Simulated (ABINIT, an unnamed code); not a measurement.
# Sr2TaGaO6 (I4/m): one start, several treatments of the self-energy, part 2 of 2

Aim: compare treatments of exchange, screening and correlation for the gap of Sr2TaGaO6 (I4/m).

ABINIT 10.8.3; LDA and many-body steps on it, plane waves. Known limits of the many-body steps: not at the basis limit; no spin-orbit coupling; coarse k mesh.

So far. Step 5 (G0W0, Hybertsen-Louie plasmon pole): Against G0W0 in ABINIT (2×2×2 mesh, 133 bands, screening to 114.3 eV, Godby-Needs plasmon pole), the gap moves by +0.733 eV. Step 6 (G0W0, Engel-Farid plasmon pole): Against G0W0 in ABINIT (2×2×2 mesh, 133 bands, screening to 114.3 eV, Godby-Needs plasmon pole), the gap moves by +0.138 eV.

## Step 7: One-shot Hartree-Fock

This step: one-shot Hartree-Fock on LDA, plane waves, norm-conserving pseudopotentials.

File run.abi:

```
acell 3*1.0 Angstrom
rprim 
  -2.787695000000 2.787695000000 3.947450000000
  2.787695000000 -2.787695000000 3.947450000000
  2.787695000000 2.787695000000 -3.947450000000
ntypat 4
znucl 38 73 31 8
natom 10
typat 1 1 2 3 4 4 4 4 4 4
xred 
  0.750000000000 0.250000000000 0.500000000000
  0.250000000000 0.750000000000 0.500000000000
  0.500000000000 0.500000000000 0.000000000000
  0.000000000000 0.000000000000 0.000000000000
  0.249900000000 0.249900000000 0.000000000000
  0.750100000000 0.750100000000 0.000000000000
  0.232700000000 0.267100000000 0.499800000000
  0.267100000000 0.767300000000 0.034400000000
  0.767300000000 0.732900000000 0.500200000000
  0.732900000000 0.232700000000 0.965600000000
pp_dirpath "pseudos"
pseudos "Sr.upf, Ta.upf, Ga.upf, O.upf"
ecut 62
ngkpt 2 2 2
nshiftk 1
shiftk 0 0 0
kptopt 1
chksymbreak 0
istwfk *1
occopt 1
irdwfk 1
optdriver 4
nband 56
gwcalctyp 5
ecutsigx 62
symsigma 1
nkptgw 1
kptgw 
  0.0000000000 0.0000000000 0.0000000000
bdgw 
  51 54
ixc_sigma 40
fftgw 31
indata_prefix "in"
outdata_prefix "out"
tmpdata_prefix "tmp"
```

Command:

```sh
OMP_NUM_THREADS=1 mpirun -n 16 abinit run.abi > log
```

Numbers of over 12 decimals in the logs are rounded to 6 here.

The program printed:

```text
.Version 10.8.3 of ABINIT. v10.8.2 released Aug 2026.

 Symmetries : space group I4/m (# 87); Bravais tI (body-center tetrag.)
[... echo of the input left out ...]
== DATASET  1 ==================================================================
-   mpi_nproc: 16, omp_nthreads: 1 (-1 if OMP is not activated)

--- !DatasetInfo
iteration_state: {dtset: 1, }
dimensions: {natom: 10, nkpt: 4, mband: 56, nsppol: 1, nspinor: 1, nspden: 1, mpw: 19339, }
cutoff_energies: {ecut:  62.0, pawecutdg:  -1.0, }
[...]
52   6.480 -19.904 -24.670   0.000   1.000   0.000 -24.670  -4.766   1.714
       53  10.460 -17.219 -12.351   0.000   1.000   0.000 -12.351   4.868  15.328
       54  10.460 -17.219 -12.351   0.000   1.000   0.000 -12.351   4.868  15.328

== END DATASET(S) ==============================================================
================================================================================

 -outvars: echo values of variables after computation  --------
           etotal      0.0000000000E+00
            nband          56
             nkpt           4
          spgroup          87
 [... the other variables as echoed above ...]

 Calculation completed.
```

Numbers from this step:

| Property | Result |
| --- | --- |
| quasiparticle gap on the points computed | 13.61 eV |
| starting gap on the mesh | 3.980 eV |
| k of the valence top | 0, 0, 0 |
| k of the conduction bottom | 0, 0, 0 |
| least direct quasiparticle gap on the computed points | 13.61 eV |

Against G0W0 in ABINIT (2×2×2 mesh, 133 bands, screening to 114.3 eV, Godby-Needs plasmon pole), the gap moves by +8.068 eV.

## Step 8: Screening, 2×2×2 mesh, 133 bands, screening to 114.3 eV

This step: RPA screening on LDA, plane waves, norm-conserving pseudopotentials.

Edit run.abi of step 7 so:

```diff
@@ -31,14 +31,14 @@
 irdwfk 1
-optdriver 4
-nband 56
-gwcalctyp 5
-ecutsigx 62
-symsigma 1
-nkptgw 1
-kptgw 
-  0.0000000000 0.0000000000 0.0000000000
-bdgw 
-  51 54
-ixc_sigma 40
-fftgw 31
+optdriver 3
+nband 133
+ecuteps 4.2
+inclvkb 2
+awtr 1
+symchi 1
+gwcalctyp 2
+nfreqre 16
+freqremax 40 eV
+nfreqim 8
+spmeth 1
+nomegasf 120
 indata_prefix "in"
```

The program printed:

```text
.Version 10.8.3 of ABINIT. v10.8.2 released Aug 2026.

 Symmetries : space group I4/m (# 87); Bravais tI (body-center tetrag.)
[... echo of the input left out ...]
== DATASET  1 ==================================================================
-   mpi_nproc: 16, omp_nthreads: 1 (-1 if OMP is not activated)

--- !DatasetInfo
iteration_state: {dtset: 1, }
dimensions: {natom: 10, nkpt: 4, mband: 133, nsppol: 1, nspinor: 1, nspden: 1, mpw: 19339, }
cutoff_energies: {ecut:  62.0, pawecutdg:  -1.0, }
electrons: {nelect:   1.04000000E+02, charge:   0.00000000E+00, occopt:   1.00000000E+00, tsmear:   1.00000000E-02, }

 SCREENING: Calculation of the susceptibility and dielectric matrices

 Based on a program developped by R.W. Godby, V. Olevano, G. Onida, and L. Reining.
 Incorporated in ABINIT by V. Olevano, G.-M. Rignanese, and M. Torrent.
.Using double precision arithmetic ; gwpc =  8

[... cell and pseudopotentials left out ...]
--------------------------------------------------------------------------------

 ==== K-mesh for the wavefunctions ====
 Number of points in the irreducible wedge :     4
[... list of points left out ...]
 Together with  8 symmetry operations and time-reversal symmetry
 yields     8 points in the full Brillouin Zone.

 ==== Q-mesh for the screening function ====
 Number of points in the irreducible wedge :     4
[... list of points left out ...]
 Together with  8 symmetry operations and time-reversal symmetry
 yields     8 points in the full Brillouin Zone.

 setmesh: FFT mesh size selected  =    72x   72x   72
          total number of points  =       373248

 vcoul_init : cutoff-mode = AUXILIARY_FUNCTION
 q-points for optical limit:   1
     1)      0.000010    0.000020    0.000030

- screening: taking advantage of time-reversal symmetry
- Maximum band index for partially occupied states nbvw = 52
- Remaining bands to be divided among processors   nbcw = 81
- Number of bands treated by each node ~5

 Number of electrons calculated from density =  104.0000; Expected =  104.0000
 average of density, n =  0.125594
 r_s =    1.2387
 omega_plasma =   34.1854 [eV]

 calculating chi0 at frequencies [eV] :
  1    0.000000E+00    0.000000E+00
  2    2.666667E+00    0.000000E+00
  3    5.333333E+00    0.000000E+00
[...]
23    0.000000E+00    8.706421E+01
 24    0.000000E+00    1.225874E+02

--------------------------------------------------------------------------------
  q-point number  1        q = ( 0.000000, 0.000000, 0.000000) [r.l.u.]
--------------------------------------------------------------------------------
[... chi0 elements left out ...]
  [... further frequencies ...]

 No. of calculated frequencies >  15, stop printing
 For q-point:  0.000010 0.000020 0.000030
  dielectric constant =   5.0561
  dielectric constant without local fields =   5.5933

  Average fulfillment of the sum rule on Im[epsilon] for q-point    1 :     35.55  [%]
[... wings left out ...]
  q-point number  2        q = ( 0.500000, 0.000000, 0.000000) [r.l.u.]
--------------------------------------------------------------------------------
[... chi0 elements left out ...]
  [... further frequencies ...]

 No. of calculated frequencies >  15, stop printing
  Average fulfillment of the sum rule on Im[epsilon] for q-point    2 :     41.41  [%]

 [... 2 further q-points ...]
```

Numbers from this step:

- ε∞ with local fields, on this mesh, along the program's q direction: 5.056
- the same without local fields: 5.593
- plasma frequency: 34.19 eV
- plane waves in the screening matrix: 331

## Step 9: G0W0, contour deformation

This step: G0W0 on LDA, plane waves, norm-conserving pseudopotentials.

Edit run.abi of step 8 so:

```diff
@@ -31,14 +31,14 @@
 irdwfk 1
-optdriver 3
+optdriver 4
 nband 133
+gwcalctyp 2
+ecutsigx 62
+symsigma 1
+nkptgw 1
+kptgw 
+  0.0000000000 0.0000000000 0.0000000000
+bdgw 
+  51 54
 ecuteps 4.2
-inclvkb 2
-awtr 1
-symchi 1
-gwcalctyp 2
-nfreqre 16
-freqremax 40 eV
-nfreqim 8
-spmeth 1
-nomegasf 120
+irdscr 1
 indata_prefix "in"
```

The program printed:

```text
.Version 10.8.3 of ABINIT. v10.8.2 released Aug 2026.

 Symmetries : space group I4/m (# 87); Bravais tI (body-center tetrag.)
[... echo of the input left out ...]
== DATASET  1 ==================================================================
-   mpi_nproc: 16, omp_nthreads: 1 (-1 if OMP is not activated)

--- !DatasetInfo
iteration_state: {dtset: 1, }
dimensions: {natom: 10, nkpt: 4, mband: 133, nsppol: 1, nspinor: 1, nspden: 1, mpw: 19339, }
cutoff_energies: {ecut:  62.0, pawecutdg:  -1.0, }
[...]
52   6.480 -19.904 -24.670   4.928   0.760  -0.316 -19.781   0.123   6.603
[...]
54  10.460 -17.219 -12.351  -2.803   0.809  -0.236 -15.549   1.670  12.130
       54   0.000   0.000   0.000   0.000   0.000   0.000   0.000   0.000   0.000

== END DATASET(S) ==============================================================
================================================================================

 -outvars: echo values of variables after computation  --------
           etotal      0.0000000000E+00
            nband         133
             nkpt           4
          spgroup          87
 [... the other variables as echoed above ...]

 Calculation completed.
```

Numbers from this step:

- G0W0 gap on the points computed: 5.527 eV
- starting gap on the mesh: 3.980 eV
- k of the valence top: 0, 0, 0
- k of the conduction bottom: 0, 0, 0
- least direct G0W0 gap on the computed points: 5.527 eV

Against G0W0 in ABINIT (2×2×2 mesh, 133 bands, screening to 114.3 eV, Godby-Needs plasmon pole), the gap moves by −0.019 eV.

## Step 10: The runs together

| run | mesh | bands | screening cutoff (eV) | DFT gap (eV) | gap on the mesh (eV) | direct (eV) | ε∞ used |
| --- | --- | --- | --- | --- | --- | --- | --- |
| G0W0, Godby-Needs plasmon pole | 2×2×2 | 133 | 114.3 | 3.980 | 5.546 | 5.546 | 4.99 |
| G0W0, Hybertsen-Louie plasmon pole | 2×2×2 | 133 | 114.3 | 3.980 | 6.279 | 6.279 | 4.99 |
| G0W0, Engel-Farid plasmon pole | 2×2×2 | 133 | 114.3 | 3.980 | 5.684 | 5.684 | 4.99 |
| one-shot Hartree-Fock | 2×2×2 | - | - | 3.980 | 13.614 | 13.614 | - |
| G0W0, contour deformation | 2×2×2 | 133 | 114.3 | 3.980 | 5.527 | 5.527 | 5.06 |

## Step 11: What came out

```
G0W0, Godby-Needs plasmon pole     : 5.546 eV
G0W0, Hybertsen-Louie plasmon pole : 6.279 eV
G0W0, Engel-Farid plasmon pole     : 5.684 eV
one-shot Hartree-Fock              : 13.614 eV
G0W0, contour deformation          : 5.527 eV
known limits                       : not at the basis limit; no spin-orbit coupling; coarse k mesh
```

What this shows: G0W0, Hybertsen-Louie plasmon pole: +0.733 eV against G0W0, Godby-Needs plasmon pole. G0W0, Engel-Farid plasmon pole: +0.138 eV against G0W0, Godby-Needs plasmon pole. One-shot Hartree-Fock: +8.068 eV against G0W0, Godby-Needs plasmon pole. G0W0, contour deformation: −0.019 eV against G0W0, Godby-Needs plasmon pole. Bare exchange alone opens the gap to 13.61 eV; against G0W0, correlation takes back 8.07 eV. Bands and cutoff are finite, so the gap is not at the basis limit. The miss can reach some tenths of an eV and take either sign; the mesh is an error of its own. In the G0W0 runs levels were corrected at 1 k point alone, so a gap called «on the mesh» is the least over those, and an edge elsewhere would be missed. The 2×2×2 mesh is coarse for this cell, which bears on the long-range parts of exchange and screening. The many-body steps are scalar-relativistic: spin-orbit coupling is not in them.

[Paths, hosts, dates, memory and timing lines, banners, echoed tables and standing remarks are left out of the program output.]

[Logs are printed without paths, hosts, clocks, repeated set-up lines and the standing remarks that a program may print on its own settings, such as how far it seeks lower states.]

[Runs of the session that timed out or met a known fault of the program may be left out.]

[Hosts, paths, dates, database ids (printed as entryN), source tags and the programs' standing remarks are cut or masked in the printed files.]

[G0W0 gaps are taken among the corrected bands and points alone; a level outside them can change the order at an edge.]

[Where the unnamed code stands beside ABINIT at settings called matched, ABINIT's density can come from a denser mesh and the files from another edition; pairs whose starting gaps differed by over 0.03 eV were left out, so agreement reads better than it is.]
